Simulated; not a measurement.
## The substitutional impurity Mg_Zn in ZnO (P6_3mc) at charge 0

One charge state (0) of a substitutional impurity in ZnO (P6_3mc), run in a cell of 72 host atoms with 1 Zn taken out and 1 Mg put in.

Main program and level: unnamed code; plane-wave PAW DFT, PBE; relaxation and single points of a defect supercell.

**1. The structure**

The cell holds 72 atoms: 35 Zn, 36 O and 1 Mg. Cell: a = 9.840 Å, b = 9.840 Å, c = 10.588 Å, α = 90.0°, β = 90.0°, γ = 120.0°. It derives from ZnO (space group P6_3mc). Nearest the centre at fractional (0.444, 0.556, 0.001): Mg34 at 0.00 Å, O16 at 2.00 Å, O48 at 2.00 Å, O40 at 2.00 Å, O35 at 2.01 Å, Zn13 at 3.25 Å, Zn45 at 3.25 Å, Zn9 at 3.25 Å.

Structure file:

```xyz
72
Lattice="9.8399 0.0000 0.0000 -4.9199 8.5216 0.0000 0.0000 0.0000 10.5879" Properties=species:S:1:pos:R:3 pbc="T T T"
Zn    1.6400    0.9468    2.6547
Zn    0.0000    1.8937    0.0077
O     0.0000    1.8937    2.0146
O     1.6400    0.9468    4.6616
Zn    1.6400    0.9468    7.9487
Zn    0.0000    1.8937    5.3017
O     0.0000    1.8937    7.3085
O     1.6400    0.9468    9.9555
Zn    0.0000    3.7874    2.6547
Zn   -1.6400    4.7342    0.0077
O    -1.6400    4.7342    2.0146
O     0.0000    3.7874    4.6616
Zn    0.0000    3.7874    7.9487
Zn   -1.6400    4.7342    5.3017
O    -1.6400    4.7342    7.3085
O     0.0000    3.7874    9.9555
Zn   -1.6400    6.6279    2.6547
Zn   -3.2800    7.5747    0.0077
O    -3.2800    7.5747    2.0146
O    -1.6400    6.6279    4.6616
Zn   -1.6400    6.6279    7.9487
Zn   -3.2800    7.5747    5.3017
O    -3.2800    7.5747    7.3085
O    -1.6400    6.6279    9.9555
Zn    4.9199    0.9468    2.6547
Zn    3.2800    1.8937    0.0077
O     3.2800    1.8937    2.0146
O     4.9199    0.9468    4.6616
Zn    4.9199    0.9468    7.9487
Zn    3.2800    1.8937    5.3017
O     3.2800    1.8937    7.3085
O     4.9199    0.9468    9.9555
Zn    3.2800    3.7874    2.6547
Mg    1.6400    4.7342    0.0077
O     1.6400    4.7342    2.0146
O     3.2800    3.7874    4.6616
Zn    3.2800    3.7874    7.9487
Zn    1.6400    4.7342    5.3017
O     1.6400    4.7342    7.3085
O     3.2800    3.7874    9.9555
Zn    1.6400    6.6279    2.6547
Zn    0.0000    7.5747    0.0077
O     0.0000    7.5747    2.0146
O     1.6400    6.6279    4.6616
Zn    1.6400    6.6279    7.9487
Zn    0.0000    7.5747    5.3017
O     0.0000    7.5747    7.3085
O     1.6400    6.6279    9.9555
Zn    8.1999    0.9468    2.6547
Zn    6.5599    1.8937    0.0077
O     6.5599    1.8937    2.0146
O     8.1999    0.9468    4.6616
Zn    8.1999    0.9468    7.9487
Zn    6.5599    1.8937    5.3017
O     6.5599    1.8937    7.3085
O     8.1999    0.9468    9.9555
Zn    6.5599    3.7874    2.6547
Zn    4.9199    4.7342    0.0077
O     4.9199    4.7342    2.0146
O     6.5599    3.7874    4.6616
Zn    6.5599    3.7874    7.9487
Zn    4.9199    4.7342    5.3017
O     4.9199    4.7342    7.3085
O     6.5599    3.7874    9.9555
Zn    4.9199    6.6279    2.6547
Zn    3.2800    7.5747    0.0077
O     3.2800    7.5747    2.0146
O     4.9199    6.6279    4.6616
Zn    4.9199    6.6279    7.9487
Zn    3.2800    7.5747    5.3017
O     3.2800    7.5747    7.3085
O     4.9199    6.6279    9.9555
```

Screening for the image-charge correction: ε∞ = (5.21, 5.21, 5.27), ε0 = (10.46, 10.46, 11.47), from a response run on this crystal (DFPT, PBE) at that run's own cell.

The cell's shortest repeat is 9.8 Å.

The run is spin-polarised, with the moment locked to 2 μB.

**2. Geometry, PBE**

Random displacements of about 0.03 Å break the site symmetry at the start, so that the relaxation can reach a distorted minimum if there is one. Forces are taken at the zone centre alone. The moment is locked at 2 μB to get this spin state; other moments, where tried, are runs of their own.

The input, q0_M2.relax_smeared/input.yaml:

```yaml
crystal:
  lattice:
    - [3.27996292, 0.0, 0.0]
    - [-1.63998146, 2.84053121, 0.0]
    - [0.0, 0.0, 5.29396839]
  atoms:
    - { symbol: Zn, position: [0.66666667, 0.33333333, 0.50145862] }
    - { symbol: Zn, position: [0.33333333, 0.66666667, 0.00145862] }
    - { symbol: O, position: [0.33333333, 0.66666667, 0.38054138] }
    - { symbol: O, position: [0.66666667, 0.33333333, 0.88054138] }
  supercell: [3, 3, 2]
  defects: [{ substitution: { at: 33, symbol: Mg } }]
basis:
  ecutwfc: 420
  xc_grid: 2
hamiltonian:
  xc: pbe
  pseudopotentials: { kind: paw, paw: { folder: soft_1 } }
kpoints:
  mp_grid: { grid: [1, 1, 1] }
magnetization:
  spin_polarized: true
  initial_magnetization: 2
  spin_locking: { lock_magnetization: hard }
scf:
  occupations: { method: fermi_dirac, width: 0.01 }
  max_iter: 80
output:
  forces: true
  charged_corrections:
    epsilon: [5.21, 5.21, 5.27]
    static_epsilon: [10.46, 10.46, 11.47]
relax:
  f_tol: 0.008
  max_steps: 80
  random_displacement: { amplitude: 0.03, seed: 6 }
checkpoint:
  write: "../q0_M2.relax_smeared.run"
  compress: false
  write_wavefunctions: true
  write_every: 100000
```

Launch:

```console
> dft run input.yaml --threads 4 --pin off --max-ram 7536MiB --backend cpu --events-out ev --progress --plain --runs-dir out
```

Numbers of over 12 decimals in the logs are rounded to 6 here.

The program printed:

```text
[... repeated set-up lines and file paths are left out, and long positions are rounded to six places ...]
Engine: dft, aarch64-unknown-linux-gnu
Pseudopotentials: kind: paw
Pseudopotential: Zn, paw, valence charge 12, recommended cutoff 420 eV (normal), soft_1/Zn.paw
Pseudopotential: O, paw, valence charge 6, recommended cutoff 420 eV (normal), soft_1/O.paw
Pseudopotential: Mg, paw, valence charge 10, recommended cutoff 420 eV (normal), soft_1/Mg.paw
Functional definition: PBE
  parameter kappa = 0.804
  parameter beta = 0.066725
  exchange = pbe_x(kappa = kappa, mu = beta*pi^2/3)
  correlation = pbe_c(beta = beta)
Crystal: 72 atoms, lattice volume = 887.815 Å³
Basis set: ecut = 420 eV, 17399 PW (Γ), exchange–correlation on 144×144×144 points (8 copies of the dense FFT grid, shifted against one another)
Bands: 396, of which v1, the nominal top of the filled ones, is band 323 counted from 1 (322 counted from 0)
Symmetry: 1 space group operations
k-points: 1
Non-local potential: Zn, projectors of the file, l = 0: 2, l = 1: 2, l = 2: 3, l = 3: 1
Non-local potential: O, projectors of the file, l = 0: 2, l = 1: 2, l = 2: 1
Non-local potential: Mg, projectors of the file, l = 0: 3, l = 1: 2, l = 2: 1
PAW form: soft (Blöchl's): semilocal exchange-correlation on the pseudo side does not see the compensation charge
PAW one-centre angular grid: Zn, 590 points (default); XC on 64 Gauss nodes
PAW one-centre angular grid: O, 110 points (default); XC on 64 Gauss nodes
PAW one-centre angular grid: Mg, 110 points (default); XC on 64 Gauss nodes
Initial density: superposition of atomic densities (chi_scale 0.1, normalization cell, long waves kept (reshape's long-wave potential 0.04 eV rms))
Starting moments: Σ|m| = 2 μB on 72 of 72 sites
Initial wavefunctions: pseudopotential atomic-orbital guess
Functional: x = pbe(κ = 0.804, μ = 0.219515), c = pbe(β = 0.066725)
SCF iter   1: F=—  HF=-138547.101501 eV  |F-HF|=—  |Δ(HF+E_count)|=         —  Δρ=5.55e-2 (↑5.15e-2 ↓5.55e-2)  dr2=5.45e1  dr2_m=4.50e-2  M=2.000 μB ∫|m|=2.000 μB  β_m=0.30  ethr=3.10e-3  ⟨swp⟩=6.0  Hψ=3400  notcnv=0
preconditioner: auto → Kerker (q_TF=auto, 2.587 Å⁻¹)  [metal: Δε(μ)=0.005 eV  Ē_g=13.490 eV  σ=0.010 eV  W_gap=0.12  n_scr=242 (ndim 8)  ℏωp=31.5 eV  f_vac=0.001  D(μ)=50.81/eV (n_scr^D=502)]
spin=Collinear: Kerker preconditioning applied to the charge; magnetization (m = ρ↑ − ρ↓) channel mixes plain (no charge-response kernel on spin).
SCF iter   2: F=—  HF=-138534.975364 eV  |F-HF|=—  |Δ(HF+E_count)|=    1.21e1  Δρ=2.92e-2 (↑2.68e-2 ↓2.92e-2)  dr2=1.78e1  dr2_m=1.76e-2  M=2.000 μB ∫|m|=2.000 μB  β_m=0.43  ethr=3.10e-3  ⟨swp⟩=2.0  Hψ=1496  notcnv=0  defer=128
SCF iter   3: F=—  HF=-138530.766871 eV  |F-HF|=—  |Δ(HF+E_count)|=    4.21e0  Δρ=9.94e-3 (↑9.29e-3 ↓9.94e-3)  dr2=3.24e0  dr2_m=2.13e-3  M=2.000 μB ∫|m|=2.002 μB  β_m=0.58  ethr=2.75e-3  ⟨swp⟩=3.0  Hψ=1521  notcnv=0  defer=128
SCF iter   4: F=—  HF=-138530.398321 eV  |F-HF|=—  |Δ(HF+E_count)|=   3.69e-1  Δρ=3.95e-3 (↑3.90e-3 ↓3.95e-3)  dr2=4.78e-1  dr2_m=1.27e-4  M=2.000 μB ∫|m|=2.004 μB  β_m=0.79  ethr=5.02e-4  ⟨swp⟩=2.0  Hψ=1248  notcnv=0  defer=128
SCF iter   5: F=—  HF=-138530.653948 eV  |F-HF|=—  |Δ(HF+E_count)|=   2.56e-1  Δρ=9.81e-4 (↑9.11e-4 ↓9.81e-4)  dr2=5.63e-2  dr2_m=7.71e-5  M=2.000 μB ∫|m|=2.004 μB  β_m=0.89  ethr=7.40e-5  ⟨swp⟩=2.0  Hψ=1496  notcnv=0  defer=128
SCF iter   6: F=—  HF=-138530.675362 eV  |F-HF|=—  |Δ(HF+E_count)|=   2.14e-2  Δρ=9.88e-4 (↑8.16e-4 ↓9.88e-4)  dr2=3.21e-2  dr2_m=2.27e-4  M=2.000 μB ∫|m|=2.005 μB  β_m=0.82  ethr=8.72e-6  ⟨swp⟩=3.0  Hψ=1642  notcnv=0  defer=128
SCF iter   7: F=—  HF=-138530.676397 eV  |F-HF|=—  |Δ(HF+E_count)|=   1.03e-3  Δρ=3.96e-4 (↑3.59e-4 ↓3.96e-4)  dr2=1.06e-2  dr2_m=1.68e-5  M=2.000 μB ∫|m|=2.005 μB  β_m=0.89  ethr=4.97e-6  ⟨swp⟩=2.0  Hψ=1266  notcnv=0  defer=128
SCF iter   8: F=—  HF=-138530.676612 eV  |F-HF|=—  |Δ(HF+E_count)|=   2.15e-4  Δρ=2.27e-4 (↑1.97e-4 ↓2.27e-4)  dr2=3.23e-3  dr2_m=9.65e-6  M=2.000 μB ∫|m|=2.005 μB  β_m=0.85  ethr=1.65e-6  ⟨swp⟩=2.0  Hψ=1248  notcnv=0  defer=128
SCF iter   9: F=—  HF=-138530.676274 eV  |F-HF|=—  |Δ(HF+E_count)|=   3.38e-4  Δρ=1.75e-4 (↑1.56e-4 ↓1.75e-4)  dr2=2.01e-3  dr2_m=4.71e-6  M=2.000 μB ∫|m|=2.004 μB  β_m=0.77  ethr=5.00e-7  ⟨swp⟩=2.0  Hψ=1237  notcnv=0  defer=128
SCF iter  10: F=—  HF=-138530.675891 eV  |F-HF|=—  |Δ(HF+E_count)|=   3.83e-4  Δρ=6.90e-5 (↑6.65e-5 ↓6.90e-5)  dr2=5.46e-4  dr2_m=2.85e-7  M=2.000 μB ∫|m|=2.004 μB  β_m=0.83  ethr=3.12e-7  ⟨swp⟩=2.0  Hψ=1206  notcnv=0  defer=128
SCF iter  11: F=—  HF=-138530.676110 eV  |F-HF|=—  |Δ(HF+E_count)|=   2.19e-4  Δρ=5.98e-5 (↑5.45e-5 ↓5.98e-5)  dr2=1.45e-4  dr2_m=3.81e-7  M=2.000 μB ∫|m|=2.004 μB  β_m=0.79  ethr=8.46e-8  ⟨swp⟩=2.0  Hψ=1206  notcnv=0  defer=128
SCF iter  12: F=—  HF=-138530.676124 eV  |F-HF|=—  |Δ(HF+E_count)|=   1.34e-5  Δρ=3.55e-5 (↑3.41e-5 ↓3.55e-5)  dr2=6.30e-5  dr2_m=7.16e-8  M=2.000 μB ∫|m|=2.004 μB  β_m=0.76  ethr=2.24e-8  ⟨swp⟩=2.0  Hψ=1269  notcnv=0  defer=128
SCF iter  13: F=—  HF=-138530.676141 eV  |F-HF|=—  |Δ(HF+E_count)|=   1.74e-5  Δρ=1.42e-5 (↑1.36e-5 ↓1.42e-5)  dr2=9.90e-6  dr2_m=1.36e-8  M=2.000 μB ∫|m|=2.004 μB  β_m=0.72  ethr=9.76e-9  ⟨swp⟩=2.0  Hψ=1231  notcnv=0  defer=128
SCF iter  14: F=—  HF=-138530.676142 eV  |F-HF|=—  |Δ(HF+E_count)|=   9.49e-7  Δρ=8.57e-6 (↑7.68e-6 ↓8.57e-6)  dr2=3.17e-6  dr2_m=1.16e-8  M=2.000 μB ∫|m|=2.004 μB  β_m=0.82  ethr=1.53e-9  ⟨swp⟩=2.0  Hψ=1231  notcnv=0  defer=128
SCF iter  15: F=—  HF=-138530.676143 eV  |F-HF|=—  |Δ(HF+E_count)|=   1.44e-6  Δρ=8.72e-6 (↑7.70e-6 ↓8.72e-6)  dr2=2.01e-6  dr2_m=7.12e-9  M=2.000 μB ∫|m|=2.004 μB  β_m=0.65  ethr=2.48e-10  ⟨swp⟩=3.0  Hψ=2014  notcnv=0
SCF iter  16: F=-138530.676143 eV  HF=-138530.676143 eV  |F-HF|=1.58e-7  |Δ(HF+E_count)|=   4.92e-7  Δρ=1.60e-6 (↑1.59e-6 ↓1.60e-6)  dr2=3.25e-7  dr2_m=3.43e-10  M=2.000 μB ∫|m|=2.004 μB  ethr=2.48e-10  ⟨swp⟩=3.0  Hψ=2020  notcnv=0
SCF 1 converged in 16 iterations: F = -138530.676143 eV  dr2 = 3.25e-7
  greatest PAW one-centre occupation: 1.000 electrons in one spin orbital (limit 2), on the Mg atom at site 33 (counted from 0), in its partial waves of l = 0
relax step   1: F+E_penalty+E_count = -138530.67614277 eV  Δ(F+E_penalty+E_count) = +0.000e0 eV  max|allowed force component| = 5.275e-1 eV/Å  Δτ_max = 0.0000 Å  (16 SCF iters, dr2 threshold 1.60e-6 eV, accepted)
[... the SCF cycles and remarks between the steps are left out from here to the last step ...]
relax step   2: F+E_penalty+E_count = -138530.85953815 eV  Δ(F+E_penalty+E_count) = -1.834e-1 eV  max|allowed force component| = 3.256e-1 eV/Å  Δτ_max = 0.0203 Å  (7 SCF iters, dr2 threshold 1.74e-5 eV, accepted)
relax step   3: F+E_penalty+E_count = -138530.99832185 eV  Δ(F+E_penalty+E_count) = -1.388e-1 eV  max|allowed force component| = 7.051e-3 eV/Å  Δτ_max = 0.0287 Å  (9 SCF iters, dr2 threshold 6.62e-6 eV, accepted)
iter 1 solved again at ethr=7.07e-10 eV; its pass at ethr=3.10e-3 eV (dr2=4.57e-6 eV) is discarded
SCF iter   1: F=—  HF=-138530.998325 eV  |F-HF|=—  |Δ(HF+E_count)|=         —  Δρ=6.78e-6 (↑6.33e-6 ↓6.78e-6)  dr2=4.56e-6  dr2_m=1.12e-8  M=2.000 μB ∫|m|=2.004 μB  β_m=0.30  ethr=7.07e-10  ⟨swp⟩=1.0  Hψ=2202  notcnv=0  defer=128
SCF iter   2: F=—  HF=-138530.998325 eV  |F-HF|=—  |Δ(HF+E_count)|=   1.57e-7  Δρ=4.39e-6 (↑4.31e-6 ↓4.39e-6)  dr2=3.38e-6  dr2_m=7.23e-9  M=2.000 μB ∫|m|=2.004 μB  β_m=0.52  ethr=7.06e-10  ⟨swp⟩=1.0  Hψ=664  notcnv=0  defer=128
SCF iter   3: F=—  HF=-138530.998325 eV  |F-HF|=—  |Δ(HF+E_count)|=   8.40e-8  Δρ=2.83e-6 (↑2.78e-6 ↓2.83e-6)  dr2=2.03e-6  dr2_m=2.01e-9  M=2.000 μB ∫|m|=2.004 μB  β_m=0.58  ethr=5.23e-10  ⟨swp⟩=1.0  Hψ=664  notcnv=0  defer=128
SCF iter   4: F=—  HF=-138530.998325 eV  |F-HF|=—  |Δ(HF+E_count)|=   2.32e-7  Δρ=1.61e-6 (↑1.45e-6 ↓1.61e-6)  dr2=3.63e-7  dr2_m=1.67e-9  M=2.000 μB ∫|m|=2.004 μB  β_m=0.79  ethr=3.14e-10  ⟨swp⟩=2.0  Hψ=986  notcnv=0  defer=128
SCF iter   5: F=—  HF=-138530.998325 eV  |F-HF|=—  |Δ(HF+E_count)|=   2.71e-8  Δρ=1.74e-6 (↑1.52e-6 ↓1.74e-6)  dr2=1.71e-7  dr2_m=3.41e-10  M=2.000 μB ∫|m|=2.004 μB  β_m=0.68  ethr=5.63e-11  ⟨swp⟩=2.5  Hψ=1357  notcnv=0  defer=128
SCF iter   6: F=-138530.998325 eV  HF=-138530.998325 eV  |F-HF|=1.36e-8  |Δ(HF+E_count)|=   3.00e-8  Δρ=6.09e-7 (↑6.01e-7 ↓6.09e-7)  dr2=2.31e-8  dr2_m=7.89e-11  M=2.000 μB ∫|m|=2.004 μB  ethr=9.91e-12  ⟨swp⟩=2.0  Hψ=2075  notcnv=0
SCF 4 converged in 6 iterations: F = -138530.998325 eV  dr2 = 2.31e-8
relax step   4: F+E_penalty+E_count = -138530.99832480 eV  Δ(F+E_penalty+E_count) = -2.955e-6 eV  max|allowed force component| = 6.967e-3 eV/Å  Δτ_max = 0.0000 Å  (6 SCF iters, accepted)
NSCF: frozen V_eff on 1 k-points
the band table was solved once a step of the walk had ended and its energy, with any forces and stress, was formed, with the checks that follow a solve (2770 applications of the Hamiltonian). They found nothing against the state; [...]
SCF converged after 6 iterations
Stability checked in part: among states of this total moment the steps that led to this state did not find it unstable. No probe was made; neither looks for a lower state of another moment (fixed_total_moment; see scf.lower_state_search)
Magnetization: 2.0000 μB (324.0000 up, 322.0000 down)
Absolute magnetization: 2.0051 μB (∫|ρ↑−ρ↓|, with the PAW one-centre terms)
Spin contamination: 0.0002 ħ² per cell (⟨S²⟩ above its minimum at these occupations)
Per-site moments (μB) at R_I (Å): [(0.010892, 0.824620), (0.0086509, 0.823813), (0.025716, 0.824620), [... 69 left out ...]
Free energy (F): -138530.998325 eV
Harris-Foulkes:  -138530.998325 eV  (|F-HF|=1.36e-8)
Internal energy: -138530.984439 eV  (E = F + TS)
E sigma→0 (E₀):  -138530.991382 eV
Entropy (-TS):   -0.013885 eV (-0.193 meV/atom)
Fermi energy:    7.007274 (↑ 8.682663, ↓ 6.633027) eV
--- Per-component energies (eV) ---
  E_band       = 511.233913
  E_kinetic    = 11234.621593
  E_local      = -80635.369312  (includes V_loc(G=0)·N_el)
  E_nonlocal   = 30963.652303
  E_hartree    = 30222.240217
  E_xc         = -5312.063881
  E_vxc        = -5060.976555  (∫ρ·V_xc dr)
  E_paw        = -72663.674544  (= ΣΔE_a)
  E_vpaw       = -16435.201497  (= ΣTr[D̂ρ^β])
  E_aug_tail   = 0.017699  (compensation charges beyond the density's cutoff)
  E_ewald      = -52340.408515
  E_smearing   = -0.013885  (= −TS)
  E_closure    = -0.000000  (closes the sum)
  Σ components = -138530.998325   (vs F -138530.998325, Δ=0.00e0)
--- Forces (eV/Å), atoms counted from 1 ---
  atom   1  Zn    -0.00037018    -0.00360416     0.00043494
  atom   2  Zn     0.00210554     0.00007509     0.00137836
  [... 6 atoms left out ...]
  atom   9  Zn     0.00300988     0.00268504    -0.00123672
  [... 3 atoms left out ...]
  atom  13  Zn    -0.00240364     0.00250250    -0.00129416
  [... 2 atoms left out ...]
  atom  16  O     -0.00072656    -0.00244053    -0.00397795
  [... 17 atoms left out ...]
  atom  34  Mg    -0.00056029    -0.00173551     0.00696564
  atom  35  O      0.00003803    -0.00008605     0.00455682
  [... 1 atom left out ...]
  atom  37  Zn     0.00106980    -0.00058357    -0.00238119
  [... 2 atoms left out ...]
  atom  40  O     -0.00067238    -0.00061407    -0.00434542
  atom  41  Zn     0.00112415    -0.00557722    -0.00048387
  [... 3 atoms left out ...]
  atom  45  Zn    -0.00197473     0.00030059    -0.00339455
  [... 2 atoms left out ...]
  atom  48  O     -0.00202034    -0.00020699    -0.00321241
  [... 24 atoms left out ...]
  max |Σ_I F_I| component: 8.62e-5 eV/Å
--- Band table (eV) ---
  k-point 0 ↑: bands = ["-66.3412", "-33.1083", "-33.1033", "-33.1032", [... 388 left out ...] "15.3768", "15.3926", "15.3932", "16.2845"]
  k-point 0 ↓: bands = ["-66.3392", "-33.1061", "-33.1010", "-33.1009", [... 388 left out ...] "15.4271", "15.4432", "15.4438", "16.3303"]
--- Relaxed structure (4 steps of the walk, 4 accepted, 0 SCFs on fresh bases) ---
  F+E_penalty+E_count = -138530.99832480 eV   max|allowed force component| = 6.967e-3 eV/Å
  atoms:
    - { symbol: Zn, position: [0.222697, 0.111194, 0.250291] }
    - { symbol: Zn, position: [0.111310, 0.222744, 0.000229] }
    [... 6 atoms left out ...]
    - { symbol: Zn, position: [0.223867, 0.445053, 0.250785] }
    [... 3 atoms left out ...]
    - { symbol: Zn, position: [0.221611, 0.443896, 0.751369] }
    [... 2 atoms left out ...]
    - { symbol: O, position: [0.223745, 0.445062, 0.940555] }
    [... 17 atoms left out ...]
    - { symbol: Mg, position: [0.444933, 0.555632, -0.000654] }
    - { symbol: O, position: [0.444918, 0.555589, 0.187722] }
    [... 1 atom left out ...]
    - { symbol: Zn, position: [0.556506, 0.443861, 0.751381] }
    [... 2 atoms left out ...]
    - { symbol: O, position: [0.555402, 0.444904, 0.940556] }
    - { symbol: Zn, position: [0.555489, 0.776686, 0.250702] }
    [... 3 atoms left out ...]
    - { symbol: Zn, position: [0.556584, 0.778829, 0.751394] }
    [... 2 atoms left out ...]
    - { symbol: O, position: [0.555533, 0.776811, 0.940549] }
    [... 24 atoms left out ...]
```

The job ended after 1.7 min (4 threads of Arm Neoverse V1, shared host; peak memory 2.3 GiB).

The steps of the relaxation:

```csv
step,energy less that of the first step (eV),largest force component (eV/Å)
1,0.0000,0.5275
2,-0.1834,0.3256
3,-0.3222,0.0071
4,-0.3222,0.0070
```

The atoms that moved most (Å, from the sites as typed, ahead of the random displacement, the mean shift of all atoms taken out):

| atom | dx | dy | dz | length |
| --- | --- | --- | --- | --- |
| O35 | 0.000 | 0.000 | -0.023 | 0.023 |
| Zn38 | 0.001 | 0.000 | 0.018 | 0.018 |
| O39 | 0.000 | 0.000 | 0.017 | 0.017 |
| Zn45 | 0.001 | 0.009 | 0.011 | 0.014 |
| Zn37 | 0.008 | -0.005 | 0.011 | 0.014 |
| Zn13 | -0.008 | -0.005 | 0.010 | 0.014 |
| O16 | 0.008 | 0.005 | 0.007 | 0.011 |
| O40 | -0.008 | 0.004 | 0.007 | 0.011 |

The largest force component ends at 0.0070 eV/Å, within the tolerance of 0.008 eV/Å. The energy fell by 0.32 eV, counted from the randomly displaced start.

Neighbours of Mg34 at the end:

```
atom  distance (Å)
 O48         1.985
 O16         1.985
 O40         1.985
 O35         1.995
Zn45         3.242
Zn13         3.243
Zn37         3.243
 O39         3.259
Zn41         3.261
Zn33         3.261
 Zn9         3.261
Zn58         3.279
Zn66         3.279
Zn42         3.279
 Zn2         3.279
Zn10         3.280
```

(Part 1 of 2 ends here.)

[Logs are printed without paths, hosts, clocks, repeated set-up lines and the standing remarks that a program may print on its own settings, such as how far it seeks lower states.]

[Hosts, paths, dates, database ids (printed as entryN), source tags and the programs' standing remarks are cut or masked in the printed files.]

[A defect's name tells the site on which it was built; relaxed atoms can leave that site.]

[For some hosts the program warned that the k-mesh of the response run may be too coarse for force constants and the static dielectric constant; such warnings are not shown here.]
